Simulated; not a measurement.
Computed results, one entry a study.

## Amorphous Hg30Se17S13 (60 atoms) in motion

The cell holds 60 atoms: 30 Hg, 17 Se and 13 S. Its edges and angles: a = 11.949 Å, b = 11.949 Å, c = 11.949 Å, α = 90.0°, β = 90.0°, γ = 90.0°. 60 atoms (30 Hg, 17 Se, 13 S) placed at random at 7.57 g/cm^3, melted at 2500 K for 10 ps at fixed volume with the Stillinger-Weber II-VI potential (Zhou et al., Phys. Rev. B 88, 085309 (2013)). Quenched from 2500 K to 300 K at 200 K/ps and fixed volume, held 5 ps.

| Property | Result |
| --- | --- |
| method | Kohn-Sham DFT, PBE, PAW (set soft_2, large core), plane waves |
| program | unnamed code |
| settings of one run | cutoff 420 eV, 1×1×1 k-mesh, Gaussian occupations, smearing width 0.025 eV, threads 4, repeats 1×1×1 |
| cost | 3 runs, 27 min in all on 4 threads of Arm Neoverse V2, shared host (the runs of this entry) |
| notes | One k-point samples the zone, so gaps and level spacings can miss the band edges. The program’s warnings: datasets by core. The run spans 0.40 ps, too short for its means to be equilibrium values. Between filled and empty levels lie 0.357 eV (at Γ alone); a semilocal functional tends to put such gaps too low. In a disordered cell it changes from sample to sample, and tail or defect levels can set it. The pressure of a single frame lacks the kinetic term, about 0.44 GPa here. No spin–orbit coupling is included, so levels derived from the heavy atoms are approximate. |
| mean temperature, second half | 910.3 K |
| temperature swing, second half | 60.58 K |
| slope of the conserved energy against time, by least squares | -0.0994 meV/atom/ps |
| free energy per atom | -6430.2174 eV/atom |
| pressure | 0.1913 GPa |
| r.m.s. force component | 0.6183 eV/Å |
| spacing of highest filled and lowest empty level | 0.3574 eV |
| wall time of the 3 DFT runs | 27 min |

Over the second half of 400 fs the temperature averages 910 K with swings of 61 K r.m.s. The conserved energy stays within 0.25 meV/atom, peak to peak. The mean temperature of 910 K lies well off the 300 K of the input: without a thermostat, the energy that the start releases heats the cell.

[Hosts, paths, dates, database ids (printed as entryN), source tags and the programs' standing remarks are cut or masked in the printed files.]
